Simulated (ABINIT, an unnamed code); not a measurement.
Planning a run of ABINIT 10.8.3.22 (patched build) on Li2O (Fm-3m). The input:

```
acell 3*1.0 Angstrom
rprim 
  0.000000000000 2.305000000000 2.305000000000
  2.305000000000 0.000000000000 2.305000000000
  2.305000000000 2.305000000000 0.000000000000
ntypat 2
znucl 3 8
natom 3
typat 1 1 2
xred 
  0.250000000000 0.250000000000 0.250000000000
  0.750000000000 0.750000000000 0.750000000000
  0.000000000000 0.000000000000 0.000000000000
pp_dirpath "pseudos"
pseudos "Li.upf, O.upf"
ecut 36
ngkpt 4 4 4
nshiftk 1
shiftk 0 0 0
kptopt 1
chksymbreak 0
istwfk *1
occopt 1
irdwfk 1
optdriver 3
nband 79
ecuteps 8
inclvkb 2
awtr 1
symchi 1
indata_prefix "in"
outdata_prefix "out"
tmpdata_prefix "tmp"
```

```sh
abinit run.abi > log
```

Estimate wall time and host memory on 1 MPI rank of Intel Xeon Platinum 8375C at 2.90GHz (Ice Lake), shared host.

It took 16 s; on shared hardware allow 8.2 s to 33 s. Peak host memory was 0.22 GiB.

[Paths, hosts, dates, memory and timing lines, banners, echoed tables and standing remarks are left out of the program output.]

[Logs are printed without paths, hosts, clocks, repeated set-up lines and the standing remarks that a program may print on its own settings, such as how far it seeks lower states.]

[Runs of the session that timed out or met a known fault of the program may be left out.]

[Hosts, paths, dates, database ids (printed as entryN), source tags and the programs' standing remarks are cut or masked in the printed files.]

[G0W0 gaps are taken among the corrected bands and points alone; a level outside them can change the order at an edge.]

[Where the unnamed code stands beside ABINIT at settings called matched, ABINIT's density can come from a denser mesh and the files from another edition; pairs whose starting gaps differed by over 0.03 eV were left out, so agreement reads better than it is.]
